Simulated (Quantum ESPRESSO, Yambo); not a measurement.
# Excitons of RbCl (Fm-3m): kernels and approximations, part 2 of 3

Wanted: excitons and ε₂ of RbCl (Fm-3m), with cost.

Quantum ESPRESSO 7.5 and Yambo 5.3.0; PBE and many-body steps on it, plane waves. Known limits of the many-body steps: not at the basis limit; no spin-orbit coupling; bindings not settled in the k mesh.

So far. Step 4 (Screening and self-energy, 4×4×4 mesh, 304 bands …): The gap on the mesh goes from 5.00 eV to 7.90 eV, a correction of +2.89 eV. Step 5 (Excitons): The lowest state lies at 6.710 eV, 1.188 eV under the direct gap.

## (6) Triplet (no exchange term)

Level of this step: Bethe-Salpeter equation on PBE with a scissors shift, plane waves, norm-conserving pseudopotentials (Yambo).

Input file bse4.in:

```
optics
bss
bse
em1s
dipoles
rim_cut
RandQpts= 1000000
RandGvec= 1 RL
Chimod= "HARTREE"
BSKmod= "SEX"
BSEmod= "resonant"
BSSmod= "d"
BSENGexx= 1 RL
BSENGBlk= 6 Ry
% BSEQptR
 1 | 1 |
%
% BSEBands
 6 | 13 |
%
% BEnRange
 0 | 11 | eV
%
% BDmRange
 0.1 | 0.1 | eV
%
BEnSteps= 111
% BLongDir
 1 | 0 | 0 |
%
% BndsRnXs
 1 | 146 |
%
NGsBlkXs= 6 Ry
% LongDrXs
 1 | 1 | 1 |
%
% KfnQP_E
 2.895 | 1.0 | 1.0 |
%
WRbsWF
```

Launch:

```bash
> OMP_NUM_THREADS=1 mpirun -n 4 yambo -F bse4.in -J bse4,bse3_W -C bse4 > bse4.log
```

Log:

```text
 Yambo, version 5.3.0

 [02] CORE Variables Setup
 =========================

  [... cell, symmetries and grids as in the set-up ...]

  [02.05] Energies & Occupations
  ==============================

  [X] === General ===
  [X] Electronic Temperature                        :  0.000000  0.000000 [eV K]
  [X] Bosonic    Temperature                        :  0.000000  0.000000 [eV K]
  [X] Finite Temperature mode                       : no
  [X] El. density                                   :  0.22475E+24 [cm-3]
  [X] Fermi Level                                   :  1.059426 [eV]

  [X] === Gaps and Widths ===
  [X] Conduction Band Min                           :  5.002746 [eV]
  [X] Valence Band Max                              :  0.000000 [eV]
  [X] Filled Bands                                  :   8
  [X] Empty Bands                                   :    9  304
  [X] Direct Gap                                    :  5.002746 [eV]
  [X] Direct Gap localized at k                     :  1
  [X] Indirect Gap                                  :  5.002746 [eV]
  [X] Indirect Gap between kpts                     :  1  1
  [X] Last valence band width                       :  0.337909 [eV]
  [X] 1st conduction band width                     :  2.744411 [eV]

 [03] Transferred momenta grid and indexing
 ==========================================

 IBZ Q-points                                      :   8
 BZ  Q-points                                      :   64

 K/Q-points units:
 rlu = crystal or reduced units; cc = cartesian coordinates; iku = interal k-units

 Q [1]          [rlu]:  0.000000  0.000000  0.000000
 Q [2]          [rlu]: -0.83742E-17 -0.83742E-17  0.25000
 Q [3]          [rlu]:  0.16748E-16  0.16748E-16 -0.50000
[...]
[K+QP] === Gaps and Widths ===
  [K+QP] Conduction Band Min                        :  7.897746 [eV]
  [K+QP] Valence Band Max                           :  0.000000 [eV]
  [K+QP] Filled Bands                               :   8
  [K+QP] Empty Bands                                :    9  304
  [K+QP] Direct Gap                                 :  7.897746 [eV]
  [K+QP] Direct Gap localized at k                  :  1
  [K+QP] Indirect Gap                               :  7.897746 [eV]
  [K+QP] Indirect Gap between kpts                  :  1  1
  [K+QP] Last valence band width                    :  0.337909 [eV]
  [K+QP] 1st conduction band width                  :  2.744411 [eV]

  [coarse-grid] Minimum Bare Gap        [ev]:  5.002746
  [coarse-grid] Minimum Gap Correction  [ev]:  2.895000

  Eqp @ K [1]
   -23.928      -11.999      -7.9719      -7.9719      -7.9719     -0.63915E-12 -0.54776E-12   0.0000
    7.89775  10.88223  10.88223  10.88223  11.85393  11.85393  14.98673  19.65904
  Eqp @ K [2]
  -23.92027 -12.03092  -7.97804  -7.97804  -7.95840  -0.47872  -0.17515  -0.17515
[...]
Eqp @ K [3]
[...]
Eqp @ K [4]
[...]
Eqp @ K [5]
[...]
[... 2 further k-points ...]
  Eqp @ K [8]
  -23.90761 -11.98432  -8.15145  -8.15145  -7.95987  -0.44083  -0.23771  -0.23771
   10.56525  10.56525  12.23151  12.26243  14.42583  14.66741  15.12473  15.57885

 [06] Dipoles
 ============

  [06.01] Setup: observables and procedures
  =========================================

  [WARNING] [r,Vnl^pseudo] included in position and velocity dipoles.

  [WARNING] In case H contains other non local terms, these are neglected

 [07] Static Dielectric Matrix
 =============================

    [08.01.05.02] Main kernel loop
    ==============================

    [08.01.05.03] Wave-Function Phases
    ==================================

    [BSE] WF phases found       :  51.69271 [o/o]

   [08.01.06] BSE solver(s) @q1
   ============================

   [08.01.07] Diago Solver @q1
   ===========================

 [11] Game Over & Game summary
```

The lowest triplet lies at 6.618 eV; without spin-orbit coupling triplets are dark, so no spectrum is read.

The program warns that the window of bands cuts a degenerate level, which breaks the symmetry of states and spectrum.

## (7) Beyond Tamm-Dancoff

bse5.in, as its differences from bse4.in of step 6:

```diff
@@ -10,5 +10,5 @@
 BSKmod= "SEX"
-BSEmod= "resonant"
+BSEmod= "coupling"
 BSSmod= "d"
-BSENGexx= 1 RL
+BSENGexx= 30 Ry
 BSENGBlk= 6 Ry
```

Launch:

```bash
> OMP_NUM_THREADS=1 mpirun -n 4 yambo -F bse5.in -J bse5,bse3_W -C bse5 > bse5.log
```

Log:

```text
 Yambo, version 5.3.0

 [02] CORE Variables Setup
 =========================

  [... cell, symmetries and grids as in the set-up ...]

  [02.05] Energies & Occupations
  ==============================

  [X] === General ===
  [X] Electronic Temperature                        :  0.000000  0.000000 [eV K]
  [X] Bosonic    Temperature                        :  0.000000  0.000000 [eV K]
  [X] Finite Temperature mode                       : no
  [X] El. density                                   :  0.22475E+24 [cm-3]
  [X] Fermi Level                                   :  1.059426 [eV]

  [X] === Gaps and Widths ===
  [X] Conduction Band Min                           :  5.002746 [eV]
  [X] Valence Band Max                              :  0.000000 [eV]
  [X] Filled Bands                                  :   8
  [X] Empty Bands                                   :    9  304
  [X] Direct Gap                                    :  5.002746 [eV]
  [X] Direct Gap localized at k                     :  1
  [X] Indirect Gap                                  :  5.002746 [eV]
  [X] Indirect Gap between kpts                     :  1  1
  [X] Last valence band width                       :  0.337909 [eV]
  [X] 1st conduction band width                     :  2.744411 [eV]

 [03] Transferred momenta grid and indexing
 ==========================================

 IBZ Q-points                                      :   8
 BZ  Q-points                                      :   64

 K/Q-points units:
 rlu = crystal or reduced units; cc = cartesian coordinates; iku = interal k-units

 Q [1]          [rlu]:  0.000000  0.000000  0.000000
 Q [2]          [rlu]: -0.83742E-17 -0.83742E-17  0.25000
 Q [3]          [rlu]:  0.16748E-16  0.16748E-16 -0.50000
[...]
[K+QP] Conduction Band Min                        :  7.897746 [eV]
  [K+QP] Valence Band Max                           :  0.000000 [eV]
  [K+QP] Filled Bands                               :   8
  [K+QP] Empty Bands                                :    9  304
  [K+QP] Direct Gap                                 :  7.897746 [eV]
  [K+QP] Direct Gap localized at k                  :  1
  [K+QP] Indirect Gap                               :  7.897746 [eV]
  [K+QP] Indirect Gap between kpts                  :  1  1
  [K+QP] Last valence band width                    :  0.337909 [eV]
  [K+QP] 1st conduction band width                  :  2.744411 [eV]

  [coarse-grid] Minimum Bare Gap        [ev]:  5.002746
  [coarse-grid] Minimum Gap Correction  [ev]:  2.895000

  Eqp @ K [1]
   -23.928      -11.999      -7.9719      -7.9719      -7.9719     -0.63915E-12 -0.54776E-12   0.0000
    7.89775  10.88223  10.88223  10.88223  11.85393  11.85393  14.98673  19.65904
  Eqp @ K [2]
  -23.92027 -12.03092  -7.97804  -7.97804  -7.95840  -0.47872  -0.17515  -0.17515
[...]
Eqp @ K [3]
[...]
Eqp @ K [4]
[...]
Eqp @ K [5]
[...]
[... 2 further k-points ...]
  Eqp @ K [8]
  -23.90761 -11.98432  -8.15145  -8.15145  -7.95987  -0.44083  -0.23771  -0.23771
   10.56525  10.56525  12.23151  12.26243  14.42583  14.66741  15.12473  15.57885

 [06] Dipoles
 ============

  [06.01] Setup: observables and procedures
  =========================================

  [WARNING] [r,Vnl^pseudo] included in position and velocity dipoles.

  [WARNING] In case H contains other non local terms, these are neglected

 [07] Static Dielectric Matrix
 =============================

    [08.01.05.02] Main kernel loop
    ==============================

    [08.01.05.03] Wave-Function Phases
    ==================================

    [BSE] WF phases found       :  51.69271 [o/o]

   [08.01.06] BSE solver(s) @q1
   ============================

   [08.01.07] Diago Solver @q1
   ===========================

   [WARNING] Parallel non-herm diag not yet implemented. Switching to LK

 [11] Game Over & Game summary
```

This step gave:

- transitions in the window: 960
- direct gap of the transition levels: 7.898 eV
- lowest state: 6.710 eV
- first strong exciton (over a fiftieth of the strongest listed): 6.710 eV
- binding of the lowest state below the direct gap: 1.187 eV
- Coulomb term of one mesh cell: 1.126 eV

The binding is 1.1 times the screened Coulomb term of one mesh cell (1.13 eV), so it is not shown settled.

The lowest state lies at 6.710 eV, 1.187 eV under the direct gap.

The ε₂ has structure finer than the step of the table below, so its rows give means over 0.5 eV, whole bins alone (the curve runs from 0 to 11 eV). Peaks (eV: height): BSE 6.70: 5.12, 7.60: 6.86, 8.60: 2.01, 9.90: 2.07, 10.80: 4.04; no electron-hole interaction 7.90: 0.689, 9.30: 3.88, 10.20: 2.91.

Field along x; broadening 0.1 eV; transition window only. Limits: finite bands, cutoff and mesh; no spin-orbit coupling; exciton not shown settled in the k mesh. Table of ε₂ by photon energy; means over each step:

| photon energy (eV) | BSE | no electron-hole interaction |
| --- | --- | --- |
| 0.5 | 0.00112 | 5.4e-4 |
| 1.0 | 0.00229 | 0.00110 |
| 1.5 | 0.00358 | 0.00169 |
| 2.0 | 0.00507 | 0.00233 |
| 2.5 | 0.00688 | 0.00304 |
| 3.0 | 0.00919 | 0.00385 |
| 3.5 | 0.0123 | 0.00480 |
| 4.0 | 0.0168 | 0.00593 |
| 4.5 | 0.0237 | 0.00735 |
| 5.0 | 0.0361 | 0.00916 |
| 5.5 | 0.0630 | 0.0116 |
| 6.0 | 0.158 | 0.0151 |
| 6.5 | 1.76 | 0.0207 |
| 7.0 | 1.37 | 0.0321 |
| 7.5 | 3.18 | 0.0986 |
| 8.0 | 1.88 | 0.338 |
| 8.5 | 1.17 | 0.139 |
| 9.0 | 1.21 | 0.907 |
| 9.5 | 1.25 | 1.92 |
| 10.0 | 1.40 | 1.58 |
| 10.5 | 1.20 | 2.29 |

The program warns that the window of bands cuts a degenerate level, which breaks the symmetry of states and spectrum.

## (8) Finite momentum (q 2)

bse6.in, as its differences from bse5.in of step 7:

```diff
@@ -10,3 +10,3 @@
 BSKmod= "SEX"
-BSEmod= "coupling"
+BSEmod= "resonant"
 BSSmod= "d"
@@ -15,3 +15,3 @@
 % BSEQptR
- 1 | 1 |
+ 2 | 2 |
 %
```

Launch:

```bash
> OMP_NUM_THREADS=1 mpirun -n 4 yambo -F bse6.in -J bse6,bse3_W -C bse6 > bse6.log
```

Log:

```text
 Yambo, version 5.3.0

 [02] CORE Variables Setup
 =========================

  [... cell, symmetries and grids as in the set-up ...]

  [02.05] Energies & Occupations
  ==============================

  [X] === General ===
  [X] Electronic Temperature                        :  0.000000  0.000000 [eV K]
  [X] Bosonic    Temperature                        :  0.000000  0.000000 [eV K]
  [X] Finite Temperature mode                       : no
  [X] El. density                                   :  0.22475E+24 [cm-3]
[...]
[06] Dipoles
 ============

  [06.01] Setup: observables and procedures
  =========================================

  [WARNING] [r,Vnl^pseudo] included in position and velocity dipoles.

  [WARNING] In case H contains other non local terms, these are neglected

 [07] Static Dielectric Matrix
 =============================

    [08.01.05.02] Main kernel loop
    ==============================

    [08.01.05.03] Wave-Function Phases
    ==================================

    [BSE] WF phases found       :  51.69271 [o/o]

   [08.01.06] BSE solver(s) @q2
   ============================

   [08.01.07] Diago Solver @q2
   ===========================

 [11] Game Over & Game summary
```

Numbers from this step:

* transitions in the window: 960
* lowest state: 6.847 eV
* first strong exciton (over a fiftieth of the strongest listed): 7.067 eV

The lowest state lies at 6.847 eV.

Longitudinal response along q; broadening 0.1 eV; transition window only; momentum transfer q number 2. Limits: finite bands, cutoff and mesh; no spin-orbit coupling; exciton not shown settled in the k mesh. The ε₂ by photon energy; read off at these points:

| photon energy (eV) | BSE | no electron-hole interaction |
| --- | --- | --- |
| 0.00 | 0.00398 | 0.00250 |
| 0.30 | 0.00427 | 0.00264 |
| 0.60 | 0.00460 | 0.00280 |
| 0.90 | 0.00497 | 0.00296 |
| 1.20 | 0.00539 | 0.00314 |
| 1.50 | 0.00586 | 0.00334 |
| 1.80 | 0.00641 | 0.00356 |
| 2.10 | 0.00703 | 0.00380 |
| 2.40 | 0.00776 | 0.00407 |
| 2.70 | 0.00861 | 0.00437 |
| 3.00 | 0.00963 | 0.00470 |
| 3.30 | 0.0109 | 0.00508 |
| 3.60 | 0.0123 | 0.00551 |
| 3.90 | 0.0142 | 0.00599 |
| 4.20 | 0.0165 | 0.00654 |
| 4.50 | 0.0196 | 0.00718 |
| 4.80 | 0.0237 | 0.00792 |
| 5.10 | 0.0294 | 0.00879 |
| 5.40 | 0.0378 | 0.00982 |
| 5.60 | 0.0460 | 0.0106 |
| 5.90 | 0.0656 | 0.0120 |
| 6.20 | 0.105 | 0.0138 |
| 6.50 | 0.210 | 0.0160 |
| 6.80 | 0.736 | 0.0190 |
| 7.10 | 5.03 | 0.0230 |
| 7.40 | 0.723 | 0.0290 |
| 7.70 | 1.96 | 0.0393 |
| 7.80 | 3.45 | 0.0448 |
| 8.00 | 1.63 | 0.0647 |
| 8.20 | 3.20 | 0.136 |
| 8.30 | 2.47 | 0.278 |
| 8.60 | 1.37 | 0.153 |
| 8.70 | 1.55 | 0.149 |
| 8.90 | 1.22 | 0.232 |
| 9.20 | 1.22 | 1.32 |
| 9.50 | 1.12 | 1.30 |
| 9.60 | 1.57 | 1.16 |
| 9.80 | 1.36 | 1.15 |
| 10.10 | 1.22 | 1.66 |
| 10.40 | 0.660 | 2.37 |
| 10.70 | 0.811 | 2.33 |
| 11.00 | 3.07 | 2.93 |

The program warns that the window of bands cuts a degenerate level, which breaks the symmetry of states and spectrum.

## (9) Finite momentum (q 3)

bse7.in, as its differences from bse6.in of step 8:

```diff
@@ -15,3 +15,3 @@
 % BSEQptR
- 2 | 2 |
+ 3 | 3 |
 %
```

Launch:

```bash
> OMP_NUM_THREADS=1 mpirun -n 4 yambo -F bse7.in -J bse7,bse3_W -C bse7 > bse7.log
```

Log:

```text
 Yambo, version 5.3.0

 [02] CORE Variables Setup
 =========================

  [... cell, symmetries and grids as in the set-up ...]

  [02.05] Energies & Occupations
  ==============================

  [X] === General ===
  [X] Electronic Temperature                        :  0.000000  0.000000 [eV K]
  [X] Bosonic    Temperature                        :  0.000000  0.000000 [eV K]
  [X] Finite Temperature mode                       : no
  [X] El. density                                   :  0.22475E+24 [cm-3]
[...]
[06] Dipoles
 ============

  [06.01] Setup: observables and procedures
  =========================================

  [WARNING] [r,Vnl^pseudo] included in position and velocity dipoles.

  [WARNING] In case H contains other non local terms, these are neglected

 [07] Static Dielectric Matrix
 =============================

    [08.01.05.02] Main kernel loop
    ==============================

    [08.01.05.03] Wave-Function Phases
    ==================================

    [BSE] WF phases found       :  51.69271 [o/o]

   [08.01.06] BSE solver(s) @q3
   ============================

   [08.01.07] Diago Solver @q3
   ===========================

 [11] Game Over & Game summary
```

Numbers from this step:

```
transitions in the window                                      : 960
lowest state                                                   : 6.965 eV
first strong exciton (over a fiftieth of the strongest listed) : 7.425 eV
```

The lowest state lies at 6.965 eV.

The ε₂ has structure finer than the step of the table below, so its rows give means over 0.5 eV, whole bins alone (the curve runs from 0 to 11 eV). Peaks (eV: height): BSE 7.40: 1.71, 8.40: 2.69, 10.30: 1.04; no electron-hole interaction 10.50: 2.31.

Longitudinal response along q; broadening 0.1 eV; transition window only; momentum transfer q number 3. Limits: finite bands, cutoff and mesh; no spin-orbit coupling; exciton not shown settled in the k mesh. The ε₂ by photon energy; means over each step:

| photon energy (eV) | BSE | no electron-hole interaction |
| --- | --- | --- |
| 0.5 | 0.00248 | 0.00171 |
| 1.0 | 0.00279 | 0.00188 |
| 1.5 | 0.00316 | 0.00207 |
| 2.0 | 0.00361 | 0.00230 |
| 2.5 | 0.00417 | 0.00257 |
| 3.0 | 0.00489 | 0.00288 |
| 3.5 | 0.00582 | 0.00327 |
| 4.0 | 0.00708 | 0.00373 |
| 4.5 | 0.00885 | 0.00431 |
| 5.0 | 0.0115 | 0.00503 |
| 5.5 | 0.0158 | 0.00597 |
| 6.0 | 0.0238 | 0.00723 |
| 6.5 | 0.0440 | 0.00897 |
| 7.0 | 0.183 | 0.0115 |
| 7.5 | 0.882 | 0.0155 |
| 8.0 | 0.751 | 0.0232 |
| 8.5 | 1.84 | 0.0612 |
| 9.0 | 0.920 | 0.116 |
| 9.5 | 0.717 | 0.551 |
| 10.0 | 0.863 | 0.828 |
| 10.5 | 0.650 | 1.63 |

The program warns that the window of bands cuts a degenerate level, which breaks the symmetry of states and spectrum.

## (10) RPA with local fields (no direct term)

Input file bse8.in:

```
optics
bss
bse
em1s
dipoles
rim_cut
RandQpts= 1000000
RandGvec= 1 RL
Chimod= "HARTREE"
BSKmod= "HARTREE"
BSEmod= "resonant"
BSSmod= "h"
BSENGexx= 30 Ry
BSENGBlk= 6 Ry
% BSEQptR
 1 | 1 |
%
% BSEBands
 6 | 15 |
%
% BEnRange
 0 | 13 | eV
%
% BDmRange
 0.1 | 0.1 | eV
%
BEnSteps= 131
% BLongDir
 1 | 0 | 0 |
%
% BndsRnXs
 1 | 146 |
%
NGsBlkXs= 6 Ry
% LongDrXs
 1 | 1 | 1 |
%
% KfnQP_E
 2.895 | 1.0 | 1.0 |
%
BSHayTrs= -0.02
```

Launch:

```bash
> OMP_NUM_THREADS=1 mpirun -n 4 yambo -F bse8.in -J bse8,bse3_W -C bse8 > bse8.log
```

Log:

```text
 Yambo, version 5.3.0

 [02] CORE Variables Setup
 =========================

  [... cell, symmetries and grids as in the set-up ...]

  [02.05] Energies & Occupations
  ==============================

  [X] === General ===
  [X] Electronic Temperature                        :  0.000000  0.000000 [eV K]
  [X] Bosonic    Temperature                        :  0.000000  0.000000 [eV K]
  [X] Finite Temperature mode                       : no
  [X] El. density                                   :  0.22475E+24 [cm-3]
[...]
[BSE] Exchange components :  1411

   [08.01.06] Main kernel loop
   ===========================

  [08.02] BSE solver(s) @q1
  =========================

  [08.03] Haydock Solver in the optics basis @q1 using the hermitian scheme
  =========================================================================

  Accuracy (requested)      : -0.020000 [o/o]

  [WARNING] [EPS_extend] Possible inaccuracy in the EPS prolungation

  [WARNING] [EPS_extend] Possible inaccuracy in the EPS prolungation

  [WARNING] [EPS_extend] Possible inaccuracy in the EPS prolungation

  [WARNING] [EPS_extend] Possible inaccuracy in the EPS prolungation
  Iterations                :   48

 [11] Game Over & Game summary
```

This step gave:

| Property | Result |
| --- | --- |
| transitions in the window | 1344 |
| direct gap of the transition levels | 7.898 eV |

The ε₂ has structure finer than the step of the table below, so its rows give means over 0.25 eV, whole bins alone (the curve runs from 0 to 13 eV). Peaks (eV: height): BSE 7.900: 0.625, 9.400: 3.07, 10.500: 1.78, 11.200: 4.10, 11.900: 1.20, 12.600: 2.29; no electron-hole interaction 9.300: 3.89, 10.200: 2.92, 11.100: 4.79, 11.800: 1.90, 12.500: 4.35, 12.900: 3.76.

Field along x; broadening 0.1 eV; transition window only. Limits: finite bands, cutoff and mesh; no spin-orbit coupling. The ε₂ by photon energy; means over each step:

| photon energy (eV) | BSE | no electron-hole interaction |
| --- | --- | --- |
| 0.25 | 0.00295 | 0.00342 |
| 0.50 | 0.00308 | 0.00358 |
| 0.75 | 0.00322 | 0.00375 |
| 1.00 | 0.00337 | 0.00394 |
| 1.25 | 0.00353 | 0.00414 |
| 1.50 | 0.00371 | 0.00436 |
| 1.75 | 0.00390 | 0.00460 |
| 2.00 | 0.00411 | 0.00486 |
| 2.25 | 0.00433 | 0.00514 |
| 2.50 | 0.00458 | 0.00545 |
| 2.75 | 0.00484 | 0.00579 |
| 3.00 | 0.00514 | 0.00616 |
| 3.25 | 0.00546 | 0.00657 |
| 3.50 | 0.00582 | 0.00702 |
| 3.75 | 0.00621 | 0.00753 |
| 4.00 | 0.00666 | 0.00810 |
| 4.25 | 0.00715 | 0.00874 |
| 4.50 | 0.00772 | 0.00947 |
| 4.75 | 0.00836 | 0.0103 |
| 5.00 | 0.00909 | 0.0113 |
| 5.25 | 0.00995 | 0.0124 |
| 5.50 | 0.0110 | 0.0137 |
| 5.75 | 0.0122 | 0.0153 |
| 6.00 | 0.0137 | 0.0172 |
| 6.25 | 0.0155 | 0.0196 |
| 6.50 | 0.0180 | 0.0228 |
| 6.75 | 0.0214 | 0.0271 |
| 7.00 | 0.0267 | 0.0337 |
| 7.25 | 0.0368 | 0.0459 |
| 7.50 | 0.0667 | 0.0810 |
| 7.75 | 0.268 | 0.310 |
| 8.00 | 0.358 | 0.393 |
| 8.25 | 0.110 | 0.134 |
| 8.50 | 0.0969 | 0.133 |
| 8.75 | 0.146 | 0.215 |
| 9.00 | 0.384 | 0.644 |
| 9.25 | 1.75 | 2.67 |
| 9.50 | 1.71 | 1.73 |
| 9.75 | 0.778 | 1.11 |
| 10.00 | 0.673 | 1.36 |
| 10.25 | 1.29 | 2.44 |
| 10.50 | 1.60 | 2.40 |
| 10.75 | 1.12 | 2.14 |
| 11.00 | 2.48 | 3.97 |
| 11.25 | 3.23 | 2.71 |
| 11.50 | 1.24 | 1.20 |
| 11.75 | 0.802 | 1.40 |
| 12.00 | 0.786 | 1.13 |
| 12.25 | 0.653 | 1.73 |
| 12.50 | 1.73 | 3.80 |
| 12.75 | 1.70 | 2.96 |

[end of part 2 of 3]

[Paths, hosts, dates, memory and timing lines, banners, echoed tables and standing remarks are left out of the program output.]

[Logs are printed without paths, hosts, clocks, repeated set-up lines and the standing remarks that a program may print on its own settings, such as how far it seeks lower states.]

[Runs of the session that timed out or met a known fault of the program may be left out.]

[Hosts, paths, dates, database ids (printed as entryN), source tags and the programs' standing remarks are cut or masked in the printed files.]
